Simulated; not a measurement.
# Al2O3 (R-3c): Hf_Al, q = +1, part 2 of 2

Wanted: the geometry of Hf_Al at charge +1 in Al2O3 (R-3c), and the states that it brings. We take a cell of 80 host atoms with 1 Al taken out and 1 Hf put in.

Plane-wave PAW DFT, PBEsol; relaxation and single points of a defect supercell at fixed charge in a uniform background.

So far: Set-up; Geometry, PBEsol.

### Step 3. Single point on the relaxed structure

Level of this step: plane-wave PAW DFT, PBEsol; single point of a charged defect supercell on the structure relaxed with PBEsol; PAW set soft_1.

The relaxed structure is kept and the sampling changed to a 2×2×2 shifted mesh. This run also reports how far each state near the gap is spread.

The sampling is now a 2×2×2 shifted mesh.

Input file qp1.point/input.yaml:

```yaml
crystal:
  checkpoint: "../qp1.relax.run"
  host: checkpoint
total_charge: 1
basis:
  ecutwfc: 420
  xc_grid: 2
hamiltonian:
  xc: pbesol
  pseudopotentials: { kind: paw, paw: { folder: soft_1 }, xc_functional: pbe }
kpoints:
  mp_grid: { grid: [2, 2, 2], shift: [0.5, 0.5, 0.5] }
scf:
  occupations: { method: fermi_dirac, width: 0.01 }
  max_iter: 100
output:
  forces: true
  eigenvalues: true
  charged_corrections:
    epsilon: [3.29, 3.29, 3.26]
    static_epsilon: [9.66, 9.66, 11.75]
    defect_position: [0.426023, 0.426023, 0.426023]
  eigenstates: { localisation: true }
  populations: true
  band_densities: [{ bands: [v1, v1] }, { bands: [c1, c1] }]
  write_density: true
  write_potential: true
  volumetric_format: npy
checkpoint:
  read: "../qp1.relax.run"
  write: "../qp1.point.run"
  compress: false
  write_wavefunctions: false
  write_every: 100000
```

Run with:

```sh
> dft run input.yaml --threads 4 --pin off --max-ram 7536MiB --backend cpu --events-out ev --progress --plain --runs-dir out
```

Numbers of over 12 decimals in the logs are rounded to 6 here.

The log of the run:

```text
[...]
Warning: the atoms were moved onto the symmetric positions of the space group found under crystal.symmetry.tolerance 1.0e-5 (fractional; [...]
Warning: checkpoint.read: the run can stay near the saved state's solution: 13 site(s) moved relative to the saved geometry (max |Δs| = 4.325e-6 fractional); [...]
crystal.checkpoint: the structure is that of <dir>, a `relax` run, at its step 5: its result, under pbesol at a charge of 1 e; 80 atoms read, 0 with a starting moment; crystal.structure_sha256 for this input is
[...]
Crystal: 80 atoms, lattice volume = 684.717 Å³
Basis set: ecut = 420 eV, 13355 PW (Γ), exchange–correlation on 144×144×144 points (8 copies of the dense FFT grid, shifted against one another)
Bands: 283, of which v1, the nominal top of the filled ones, is band 203 counted from 1 (202 counted from 0)
Symmetry: 3 space group operations
[...]
k-points: 2 of 8 (time reversal used)
[...]
iter 1 solved again at ethr=1.82e-7 eV; its pass at ethr=3.10e-3 eV (dr2=7.40e-4 eV) is discarded
[...]
SCF iter   6: F=-58915.811759 eV  HF=-58915.811759 eV  |F-HF|=1.02e-8  |Δ(HF+E_count)|=   8.60e-8  Δρ=2.44e-6  dr2=3.24e-8  ethr=2.46e-11  ⟨swp⟩=13.5  Hψ=4395  notcnv=0
SCF 1 converged in 6 iterations: F = -58915.811759 eV  dr2 = 3.24e-8
[...]
SCF converged after 6 iterations
Free energy (F): -58915.811759 eV
[...]
Internal energy: -58915.811759 eV  (E = F + TS)
E sigma→0 (E₀):  -58915.811759 eV
Fermi energy:    10.808953 eV
[...]
--- Forces (eV/Å), atoms counted from 1 ---
  atom   1  Al    -0.00000000     0.00000000     0.00902081
  atom   2  Hf    -0.00000000     0.00000000     0.00271039
  [... 15 atoms left out ...]
  atom  18  O     -0.00452535     0.00446869     0.00380018
  [... 1 atom left out ...]
  atom  20  O     -0.00756296     0.00224641    -0.00828979
  [... 4 atoms left out ...]
  atom  25  O      0.00613267     0.00168472     0.00380018
  atom  26  O      0.00572693     0.00542651    -0.00828979
  [... 6 atoms left out ...]
  atom  33  Al     0.00183545     0.00229955     0.00688873
  [... 13 atoms left out ...]
  atom  47  O     -0.00160733    -0.00615341     0.00380018
  [... 1 atom left out ...]
  atom  49  O      0.00183603    -0.00767292    -0.00828979
  [... 13 atoms left out ...]
  atom  63  Al     0.00107374    -0.00273932     0.00688873
  [... 17 atoms left out ...]
  max |Σ_I F_I| component: 9.05e-5 eV/Å
[...]
F Makov-Payne    = n/a  (the rows are of the electrons' constant alone; dft place-levels tells what screens the charge)
[...]
--- Band table (eV) ---
[...]
--- Löwdin populations: 80 sites ---
  site symbol       q [e]
     0     Al      1.7424
     1     Hf     24.5398
  [... 15 atoms left out ...]
    17      O      6.7132
  [... 1 atom left out ...]
    19      O      6.6776
  [... 4 atoms left out ...]
    24      O      6.7132
    25      O      6.6776
  [... 6 atoms left out ...]
    32     Al      1.7475
  [... 13 atoms left out ...]
    46      O      6.7132
  [... 1 atom left out ...]
    48      O      6.6776
  [... 13 atoms left out ...]
    62     Al      1.7475
  [... 17 atoms left out ...]
  spilling = 0.007381 (of n_electrons = 406.000000)
--- Band densities, each state counted as filled ---
  window                                       electrons  max residual (eV)  cut levels
  bands: [v1, v1]                               2.000000             3.5e-9           0
  bands: [c1, c1]                               2.000000             2.1e-4           0
```

It took 29 s on 4 threads of Arm Neoverse V2, shared host; peak memory 2.1 GiB.

Reading the cycles: dr2 is the Hartree energy of the density residual (eV), the measure of convergence; HF is the Harris–Foulkes estimate of the energy, which meets the free energy F at convergence.

Under PBEsol at a 2×2×2 shifted mesh the largest force component on this structure is 0.02 eV/Å.

States next to the filling edge at the first k-point, on the run's own zero (eigenstates.tsv). The participation number counts the atoms that a state is spread over, of 80; bands count from 0.

| spin | band | energy (eV) | occupation | participation | largest share on | share |
| --- | --- | --- | --- | --- | --- | --- |
| both | 197 | 7.701 | 2.00 | 42.8 | O39 | 0.04 |
| both | 198 | 7.705 | 2.00 | 29.8 | O35 | 0.06 |
| both | 199 | 7.729 | 2.00 | 46.6 | O36 | 0.03 |
| both | 200 | 7.758 | 2.00 | 43.8 | O18 | 0.04 |
| both | 201 | 7.893 | 2.00 | 49.3 | O40 | 0.03 |
| both | 202 | 7.904 | 2.00 | 50.0 | O15 | 0.03 |
| both | 203 | 13.713 | 0.00 | 3.4 | Hf2 | 0.53 |
| both | 204 | 13.745 | 0.00 | 3.0 | Hf2 | 0.56 |
| both | 205 | 13.758 | 0.00 | 3.0 | Hf2 | 0.56 |
| both | 206 | 14.357 | 0.00 | 74.5 | Hf2 | 0.04 |
| both | 207 | 15.799 | 0.00 | 77.7 | O16 | 0.02 |

Under PBEsol at the first k-point of a 2×2×2 shifted mesh, the highest filled state is spread over 50 of 80 atoms, and the lowest empty one, 5.81 eV above it, is spread over 3 of 80 atoms.

Valence electrons by atom (Löwdin), nearest atoms first, with the excess over far atoms of the same element, which can also hold differences between inequivalent host sites (the log counts sites from 0):

| atom | distance from the centre (Å) | electrons | excess |
| --- | --- | --- | --- |
| Hf2 | 0.12 | 24.540 | - |
| O26 | 2.02 | 6.678 | -0.093 |
| O20 | 2.02 | 6.678 | -0.093 |
| O49 | 2.02 | 6.678 | -0.093 |
| O25 | 2.03 | 6.713 | -0.057 |
| O47 | 2.04 | 6.713 | -0.057 |
| O18 | 2.04 | 6.713 | -0.057 |
| Al1 | 2.71 | 1.742 | 0.007 |

Smooth density of the highest filled band in the ac plane at fractional y = 0.426, through the centre, with atoms of Hf and O and Al within 0.45 Å of it.

Ten steps, logarithmic in the rise over the least value, from '0' (0.00 × 1e-2 Å⁻³) to '9' (3.56 × 1e-2 Å⁻³), each cell a mean:
```
22102343210000122113432100001
12211356532000123212455321000
01210145643100012211356531000
10110013442111000110134431122
31000001221123210000012211344
53101332100256432001221101466
64311465310257843202455310368
87531367763136875311478742147
67641135786313565420369985214
34431001466420233310135786411
01110000134320011100001355420
00001110001221000001110012210
11111333211454211013432100000
11111345431355411102455310000
01110134542135421100355421000
10000012332112210000134421122
31000000110134310000012210244
53100111100246652001211100256
64211345420147864202454210256
87520368864125886311478741136
67630147997313577521369974113
24431024687520245420135774201
01110001234420011110001333200
11001220001210111001210011101
```
Columns run along a (10.3 Å), rows up along c (10.3 Å). Atoms in or near the plane, at fractional coordinates: Hf at (0.43, 0.43), O at (0.03, 0.22), O at (0.28, 0.13), Al at (0.43, 0.93), O at (0.03, 0.72), O at (0.26, 0.64), Al at (0.93, 0.43), O at (0.53, 0.21), O at (0.78, 0.13), Al at (0.93, 0.93), O at (0.53, 0.72), O at (0.78, 0.63).

Smooth density of the lowest empty band in the ac plane at fractional y = 0.426, through the centre, with atoms of Hf and O and Al within 0.45 Å of it.

Ten steps, logarithmic in the rise over the least value, from '_' (0.00 Å⁻³) to '@' (0.46 Å⁻³), each cell a mean:
```
__________________________________________________________
__________________________________________________________
__________________________________________________________
__________________________________________________________
______________..__________________________________________
________........::..______________________________________
________..::::::--::______..::..__________________________
________..::==++==::________::::..________________________
__________..::==--..__..::::....__________________________
______________........--======::..________________________
____________..::==++++==**##**++--..______________________
______________::==**%%####%%%%**++--..____________________
______________..--**##%%##%%@@%%**==::____________________
__________....__::**%%@@%%######**++--____________________
____________....__==%%@@@@######**==--..__________________
______________..__..++##%%****##**==--..__________________
____________________..--====::++++==--..__________________
__________________________....::----::..__________________
________________________..----........____________________
__________________________..::::..________________________
______________________________..::::..____________________
________________________________..::....__________________
__________________________________......__________________
__________________________________________________________
```
Columns run along a (10.3 Å), rows up along c (10.3 Å). Atoms in or near the plane, at fractional coordinates: Hf at (0.43, 0.43), O at (0.03, 0.22), O at (0.28, 0.13), Al at (0.43, 0.93), O at (0.03, 0.72), O at (0.26, 0.64), Al at (0.93, 0.43), O at (0.53, 0.21), O at (0.78, 0.13), Al at (0.93, 0.93), O at (0.53, 0.72), O at (0.78, 0.63).

Valence density in the ac plane at fractional y = 0.426, through the centre, with atoms of Hf and O and Al within 0.45 Å of it. It is the smooth field of the valence electrons, not physical close to the nuclei.

Values in e/Å³, 13 rows by 16 columns, each cell a mean:
```
 0  0  0  0  0  0  0  0  0  0  0  0  0  0  0  0
 0  0  0  0  1  0  0  0  0  0  0  0  1  0  0  0
 0  0  0  0  0  0  0  1  0  0  0  0  0  0  0  1
 3  1  0  1  2  0  0  2  3  1  0  1  1  0  0  2
 1  1  0  1  3  2  0  0  2  1  0  1  3  2  0  0
 0  0  0  0  0  1  1  0  0  0  0  0  1  1  0  0
 0  0  0  0  0  2 12  5  0  0  0  0  0  0  0  0
 0  0  0  1  1  1 16 28  2  0  0  0  1  0  0  0
 0  0  0  0  0  0  0  2  1  0  0  0  0  0  0  0
 1  0  0  0  0  0  0  1  1  0  0  0  0  0  0  1
 3  1  0  1  3  1  0  1  3  1  0  1  3  1  0  1
 0  0  0  0  2  2  0  0  1  1  0  0  2  2  0  0
 0  0  0  0  0  0  0  0  0  0  0  0  0  0  0  0
```
Columns run along a (10.3 Å), rows up along c (10.3 Å). Atoms in or near the plane, at fractional coordinates: Hf at (0.43, 0.43), O at (0.03, 0.22), O at (0.28, 0.13), Al at (0.43, 0.93), O at (0.03, 0.72), O at (0.26, 0.64), Al at (0.93, 0.43), O at (0.53, 0.21), O at (0.78, 0.13), Al at (0.93, 0.93), O at (0.53, 0.72), O at (0.78, 0.63).

### Step 4. Summary of results

```
charge                                                                 : +1
total moment                                                           : none, the run has no spin polarisation
energy gained in the first finished relaxation of this state as set up : 3.21 eV, from the randomly displaced start
largest displacement from the ideal sites                              : 0.17 Å
neighbours of Hf2                                                      : O 1.97, O 1.97, O 1.97, O 2.12, O 2.12, O 2.12 Å
correction by place-levels, image charge and alignment (PBEsol)        : 0.66 eV
move of Hf2 off its site                                               : 0.12 Å
highest filled state at the first k-point                              : spread over 50 of 80 atoms
lowest empty state at the first k-point                                : 5.81 eV above it, spread over 3 of 80 atoms
```

What this shows: At charge +1 the cell relaxes by 3.21 eV from its start (a figure that depends in part on that start) in its first finished relaxation; after the last one (PBEsol) atoms stand up to 0.17 Å from the ideal sites; at the first k-point the highest filled state is spread over 50 of 80 atoms and the lowest empty one lies 5.81 eV above it. place-levels (PBEsol) holds charge +1 at 0 μB, and puts (+1/0) at 5.61 eV above the valence top, with a gap of 6.04 eV. The energy fell by 3.211 eV from the randomly displaced start; against the sites as typed, O26 ends farthest off, by 0.17 Å, once the mean shift is taken out. Against a neutral run at the same places, place-levels reads the difference in charge as narrow (1.20 Å where it is widest against the cell, wide from 1.36 Å); the carrier so read can be that of either run. What this leaves open: PBEsol makes the gap too small and tends to spread out bound carriers; spin–orbit coupling, which can matter with heavy atoms, is left out.

[Logs are printed without paths, hosts, clocks, repeated set-up lines and the standing remarks that a program may print on its own settings, such as how far it seeks lower states.]

[Hosts, paths, dates, database ids (printed as entryN), source tags and the programs' standing remarks are cut or masked in the printed files.]

[A defect's name tells the site on which it was built; relaxed atoms can leave that site.]

[For some hosts the program warned that the k-mesh of the response run may be too coarse for force constants and the static dielectric constant; such warnings are not shown here.]
